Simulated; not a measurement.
**Zn_i (6-fold void) in ZnSe (F-43m), charge +2**

Aim: the structure, spin and electronic states of Zn_i (6-fold void) in ZnSe (F-43m) with charge +2. The model is a cell of 54 host atoms with 1 Zn put in.

Method: plane-wave PAW DFT, r2SCAN; relaxation and single points of a defect supercell at fixed charge in a uniform background.

**1. Set-up**

The cell holds 55 atoms: 28 Zn and 27 Se. Its edges and angles: a = 12.017 Å, b = 12.017 Å, c = 12.017 Å, α = 60.0°, β = 60.0°, γ = 60.0°. It derives from ZnSe (space group F-43m). Nearest the centre at fractional (0.708, 0.208, 0.875): Zn55 at 0.00 Å, Zn37 at 2.35 Å, Se42 at 2.35 Å, Zn47 at 2.35 Å, Se38 at 2.35 Å, Zn43 at 2.35 Å, Se48 at 2.35 Å, Se20 at 3.68 Å. The cell carries charge +2.

As a file:

```xyz
55
Lattice="0.0000 8.4973 8.4973 8.4973 0.0000 8.4973 8.4973 8.4973 0.0000" Properties=species:S:1:pos:R:3 pbc="T T T"
Zn    0.0000    0.0000    0.0000
Se    1.4162    1.4162    1.4162
Zn    2.8324    2.8324    0.0000
Se    4.2487    4.2487    1.4162
Zn    5.6649    5.6649    0.0000
Se    7.0811    7.0811    1.4162
Zn    2.8324    0.0000    2.8324
Se    4.2487    1.4162    4.2487
Zn    5.6649    2.8324    2.8324
Se    7.0811    4.2487    4.2487
Zn    8.4973    5.6649    2.8324
Se    9.9135    7.0811    4.2487
Zn    5.6649    0.0000    5.6649
Se    7.0811    1.4162    7.0811
Zn    8.4973    2.8324    5.6649
Se    9.9135    4.2487    7.0811
Zn   11.3298    5.6649    5.6649
Se   12.7460    7.0811    7.0811
Zn    0.0000    2.8324    2.8324
Se    1.4162    4.2487    4.2487
Zn    2.8324    5.6649    2.8324
Se    4.2487    7.0811    4.2487
Zn    5.6649    8.4973    2.8324
Se    7.0811    9.9135    4.2487
Zn    2.8324    2.8324    5.6649
Se    4.2487    4.2487    7.0811
Zn    5.6649    5.6649    5.6649
Se    7.0811    7.0811    7.0811
Zn    8.4973    8.4973    5.6649
Se    9.9135    9.9135    7.0811
Zn    5.6649    2.8324    8.4973
Se    7.0811    4.2487    9.9135
Zn    8.4973    5.6649    8.4973
Se    9.9135    7.0811    9.9135
Zn   11.3298    8.4973    8.4973
Se   12.7460    9.9135    9.9135
Zn    0.0000    5.6649    5.6649
Se    1.4162    7.0811    7.0811
Zn    2.8324    8.4973    5.6649
Se    4.2487    9.9135    7.0811
Zn    5.6649   11.3298    5.6649
Se    7.0811   12.7460    7.0811
Zn    2.8324    5.6649    8.4973
Se    4.2487    7.0811    9.9135
Zn    5.6649    8.4973    8.4973
Se    7.0811    9.9135    9.9135
Zn    8.4973   11.3298    8.4973
Se    9.9135   12.7460    9.9135
Zn    5.6649    5.6649   11.3298
Se    7.0811    7.0811   12.7460
Zn    8.4973    8.4973   11.3298
Se    9.9135    9.9135   12.7460
Zn   11.3298   11.3298   11.3298
Se   12.7460   12.7460   12.7460
Zn    9.2054   13.4541    7.7892
```

The host's dielectric constants go in as inputs: 7.48 for the electrons alone, 10.54 with the ions, computed on the host (DFPT, PBEsol, on the r2SCAN cell), and a cell off the functional's own equilibrium shifts the ionic part.

The cell's shortest repeat is 12.0 Å.

**2. Relaxing the atoms, r2SCAN**

Each atom starts 0.05 Å or so off its site in a random direction: a symmetric start keeps its symmetry, and would miss off-centre moves and Jahn–Teller distortions. Forces are taken at one point at (¼, ¼, ¼). The cell holds 2 electrons fewer than the neutral one, with a uniform background that keeps it neutral on the whole.

Input file qp2.relax/input.yaml:

```yaml
crystal:
  lattice:
    - [0.0, 2.8324425, 2.8324425]
    - [2.8324425, 0.0, 2.8324425]
    - [2.8324425, 2.8324425, 0.0]
  atoms:
    - { symbol: Zn, position: [0.0, 0.0, 0.0] }
    - { symbol: Se, position: [0.25, 0.25, 0.25] }
  supercell: [3, 3, 3]
  defects:
    - { interstitial: { symbol: Zn, position: [0.708333, 0.208333, 0.875] } }
total_charge: 2
basis:
  ecutwfc: 500
  xc_grid: 2
hamiltonian:
  xc: r2scan
  pseudopotentials: { kind: paw, paw: { folder: soft_1 } }
kpoints:
  mp_grid: { grid: [1, 1, 1], shift: [0.25, 0.25, 0.25] }
scf:
  occupations: { method: fixed }
  max_iter: 60
output:
  forces: true
  charged_corrections: { epsilon: 7.48, static_epsilon: 10.54 }
relax:
  f_tol: 0.02
  max_steps: 80
  random_displacement: { amplitude: 0.05, seed: 9882 }
checkpoint:
  write: "../qp2.relax.run"
  compress: false
  write_wavefunctions: true
  write_every: 100000
```

Started as:

```bash
$ dft run input.yaml --threads 32 --pin off --max-ram 56524MiB --backend cuda --events-out ev --progress --plain --runs-dir out --max-vram 78GiB
```

Output:

```text
Engine: dft, aarch64-unknown-linux-gnu
[...]
Pseudopotential: Zn, paw, valence charge 12, recommended cutoff 500 eV (meta_gga), soft_1/Zn.paw
Pseudopotential: Se, paw, valence charge 16, recommended cutoff 500 eV (meta_gga), soft_1/Se.paw
Functional definition: r2SCAN
[...]
Crystal: 55 atoms, lattice volume = 1227.092 Å³
Basis set: ecut = 500 eV, 30923 PW (Γ), exchange–correlation on 180×180×180 points (8 copies of the dense FFT grid, shifted against one another)
Bands: 460, of which v1, the nominal top of the filled ones, is band 383 counted from 1 (382 counted from 0)
[...]
k-points: 1
[...]
Functional: x = r2scan, c = r2scan; τ floored in thin density (d = 2e-4 eV/Å³)
[...]
SCF iter   2: F=—  HF=-241083.433601 eV  |F-HF|=—  |Δ(HF+E_count)|=    1.06e1  Δρ=1.84e-2  dr2=3.24e0  dr2_τ=8.30e-2  ethr=3.10e-3  ⟨swp⟩=3.0  Hψ=738  notcnv=0  defer=75
[...]
SCF iter  10: F=-241082.703377 eV  HF=-241082.703377 eV  |F-HF|=3.78e-7  |Δ(HF+E_count)|=   2.50e-6  Δρ=1.66e-5  dr2=1.61e-6  dr2_τ=2.55e-8  ethr=1.31e-9  ⟨swp⟩=4.0  Hψ=1612  notcnv=0
SCF 1 converged in 10 iterations: F = -241082.703377 eV  dr2 = 1.61e-6
[...]
relax step   1: F+E_penalty+E_count = -241082.70337707 eV  Δ(F+E_penalty+E_count) = +0.000e0 eV  max|allowed force component| = 2.588e0 eV/Å  Δτ_max = 0.0000 Å  (10 SCF iters, dr2 threshold 1.00e-5 eV [...]
[...]
SCF 2 converged in 7 iterations: F = -241084.157737 eV  dr2 = 4.05e-5
[...]
relax step   4: F+E_penalty+E_count = -241084.55890416 eV  Δ(F+E_penalty+E_count) = -7.628e-2 eV  max|allowed force component| = 1.627e-1 eV/Å  Δτ_max = 0.2000 Å  (8 SCF iters, dr2 threshold 3.48e-6 e [...]
[...]
SCF 9 converged in 8 iterations: F = -241084.886318 eV  dr2 = 6.66e-7
[...]
SCF 12 converged in 2 iterations: F = -241084.891656 eV  dr2 = 1.35e-8
[...]
```

Elapsed: 12 s, on 1 × NVIDIA GB200 with 32 threads of Arm Neoverse V2, shared host; peak memory 2.1 GiB.

The steps of the relaxation:

```tsv
step	energy less that of the first step (eV)	largest force component (eV/Å)
1	0.0000	2.5878
2	-1.4544	1.1212
3	-1.7792	0.2360
4	-1.8555	0.1627
5	-1.9180	0.1954
6	-1.9888	0.2069
7	-2.0745	0.2138
8	-2.1596	0.1077
9	-2.1829	0.0651
10	-2.1883	0.0144
11	-2.1883	0.0145
```

The atoms that moved most (Å, from the sites as typed, ahead of the random displacement, the mean shift of all atoms taken out):

```tsv
atom	dx	dy	dz	length
Zn55	-0.698	0.690	0.690	1.200
Zn53	0.117	-0.111	0.091	0.185
Zn39	0.114	0.090	-0.109	0.182
Zn43	0.167	-0.011	-0.007	0.167
Zn47	0.020	-0.163	-0.006	0.164
Zn37	0.019	-0.007	-0.162	0.164
Zn23	-0.091	0.093	0.094	0.160
Zn41	-0.072	-0.098	-0.098	0.156
```

The largest force component ends at 0.0145 eV/Å, within the tolerance of 0.02 eV/Å. The energy fell by 2.19 eV, counted from the randomly displaced start.

Neighbours of Zn55 at the end:

```tsv
atom	distance (Å)
Se48	2.451
Se6	2.451
Se38	2.452
Se42	2.460
Zn37	2.977
Zn47	2.977
Zn5	2.977
Zn43	2.990
Zn1	2.990
Zn11	2.991
```

**3. Single point**

The relaxed structure is kept and the sampling changed to a 2×2×2 shifted mesh. This run also reports how far each state near the gap is spread.

The sampling is now a 2×2×2 shifted mesh.

Input file qp2.point/input.yaml:

```yaml
crystal:
  checkpoint: "../qp2.relax.run"
  host: checkpoint
total_charge: 2
basis:
  ecutwfc: 500
  xc_grid: 2
hamiltonian:
  xc: r2scan
  pseudopotentials: { kind: paw, paw: { folder: soft_1 } }
kpoints:
  mp_grid: { grid: [2, 2, 2], shift: [0.5, 0.5, 0.5] }
scf:
  occupations: { method: fermi_dirac, width: 0.01 }
  max_iter: 60
output:
  forces: true
  eigenvalues: true
  charged_corrections:
    epsilon: 7.48
    static_epsilon: 10.54
    defect_position: [0.708333, 0.208333, 0.875]
  eigenstates: { localisation: true }
  populations: true
  band_densities: [{ bands: [v1, v1] }, { bands: [c1, c1] }]
  write_density: true
  write_potential: true
  volumetric_format: npy
  elf: true
checkpoint:
  read: "../qp2.relax.run"
  write: "../qp2.point.run"
  compress: false
  write_wavefunctions: false
  write_every: 100000
```

Output:

```text
crystal.checkpoint: the structure is that of <dir>, a `relax` run, at its step 11: its result, under r2scan at a charge of 2 e; 55 atoms read, 0 with a starting moment; crystal.structure_sha256 for th [...]
[...]
Crystal: 55 atoms, lattice volume = 1227.092 Å³
Basis set: ecut = 500 eV, 30923 PW (Γ), exchange–correlation on 180×180×180 points (8 copies of the dense FFT grid, shifted against one another)
Bands: 460, of which v1, the nominal top of the filled ones, is band 383 counted from 1 (382 counted from 0)
[...]
SCF iter   2: F=—  HF=-241088.181994 eV  |F-HF|=—  |Δ(HF+E_count)|=   1.02e-2  Δρ=1.24e-3  dr2=2.45e-2  dr2_τ=1.72e-4  ethr=9.75e-6  ⟨swp⟩=2.5  Hψ=2436  notcnv=0
[...]
SCF iter   8: F=—  HF=-241088.179306 eV  |F-HF|=—  |Δ(HF+E_count)|=   7.27e-8  Δρ=2.46e-6  dr2=6.51e-8  dr2_τ=2.59e-9  ethr=1.31e-11  ⟨swp⟩=11.2  Hψ=15983  notcnv=0
SCF iter   9: F=-241088.179306 eV  HF=-241088.179306 eV  |F-HF|=5.06e-9  |Δ(HF+E_count)|=   9.95e-9  Δρ=1.47e-6  dr2=1.86e-8  dr2_τ=2.47e-10  ethr=8.50e-12  ⟨swp⟩=10.0  Hψ=17460  notcnv=0
SCF 1 converged in 9 iterations: F = -241088.179306 eV  dr2 = 1.86e-8
[...]
SCF converged after 9 iterations
[...]
--- Löwdin populations: 55 sites ---
[...]
spilling = 0.006554 (of n_electrons = 766.000000)
--- Band densities, each state counted as filled ---
[...]
```

Wall time 5.3 s (1 × NVIDIA GB200 with 32 threads); peak memory 2.7 GiB; 55 s of CPU time.

Under r2SCAN at a 2×2×2 shifted mesh the largest force component on this structure is 0.11 eV/Å, so it isn't at rest in these settings.

From eigenstates.tsv, first k-point; energies on the run's zero. The participation number counts the atoms that a state is spread over, of 55; bands count from 0.

```tsv
spin	band	energy (eV)	occupation	participation	largest share on	share
both	377	5.747	2.00	39.0	Se34	0.05
both	378	5.747	2.00	37.4	Se20	0.04
both	379	5.929	2.00	41.8	Se34	0.04
both	380	5.931	2.00	41.8	Se34	0.04
both	381	6.350	2.00	39.0	Se32	0.04
both	382	6.352	2.00	39.0	Se16	0.04
both	383	8.437	0.00	11.4	Zn55	0.20
both	384	8.912	0.00	48.8	Zn5	0.04
both	385	9.555	0.00	44.4	Zn41	0.06
both	386	9.713	0.00	46.8	Zn41	0.03
both	387	9.914	0.00	38.2	Zn1	0.06
```

Under r2SCAN at the first k-point of a 2×2×2 shifted mesh, the highest filled state is spread over 39 of 55 atoms, and the lowest empty one, 2.09 eV above it, is spread over 11 of 55 atoms.

From the caveats of place-levels on the r2SCAN run of this state at a 2×2×2 shifted mesh, each cut to its opening words:

- charge +2: it parts from the run at its places by a charge that spreads by about 1.7 Å along one vector (1.7 Å or more is wide), by its potential at epsilon 7.48, taken [...]
- charge +2: its alignment with the host at atomic sites is doubtful: the mean over the far sites moves by -0.0686 eV from their farther parts to their nearer, more than [...]
- charge +2: the far atoms show a dipole or second moment of the defect's charge, for which the correction takes or leaves out 0.232 eV: further moments aren't read, and [...]

**4. Summary of results**

```
charge                                                                 : +2
total moment                                                           : none, the run has no spin polarisation
energy gained in the first finished relaxation of this state as set up : 2.19 eV, from the start as set up
largest displacement from the places given at the start                : 1.20 Å
neighbours of Zn55                                                     : Se 2.45, Se 2.45, Se 2.45, Se 2.46, Zn 2.98, Zn 2.98, Zn 2.98, Zn 2.99, Zn 2.99, Zn 2.99 Å
highest filled state at the first k-point                              : spread over 39 of 55 atoms
lowest empty state at the first k-point                                : 2.09 eV above it, spread over 11 of 55 atoms
```

What this shows: At charge +2 the cell relaxes by 2.19 eV from its start (a figure that depends in part on that start) in its first finished relaxation; after the last one (r2SCAN) atoms stand up to 1.20 Å from the places given at the start; at the first k-point the highest filled state is spread over 39 of 55 atoms and the lowest empty one lies 2.09 eV above it. place-levels (r2SCAN) holds charge +2 at 0 μB, and puts (+2/+1) at 1.67 eV (no change of the lowest state) above the valence top, with a gap of 1.86 eV. The energy fell by 2.188 eV from the randomly displaced start; against the sites as typed, Zn55 ends farthest off, by 1.20 Å, once the mean shift is taken out. Zn55 ends 1.20 Å from where it was put, so the defect's name tells the start alone. Against a neutral run at the same places, place-levels reads the difference in charge as wide (1.71 Å where it is widest against the cell, wide from 1.70 Å); the carrier so read can be that of either run. What this leaves open: r2SCAN makes the gap too small and tends to spread out bound carriers; force components of up to 0.11 eV/Å remain in a run at the final settings.

[Logs are printed without paths, hosts, clocks, repeated set-up lines and the standing remarks that a program may print on its own settings, such as how far it seeks lower states.]

[Hosts, paths, dates, database ids (printed as entryN), source tags and the programs' standing remarks are cut or masked in the printed files.]

[A defect's name tells the site on which it was built; relaxed atoms can leave that site.]

[For some hosts the program warned that the k-mesh of the response run may be too coarse for force constants and the static dielectric constant; such warnings are not shown here.]
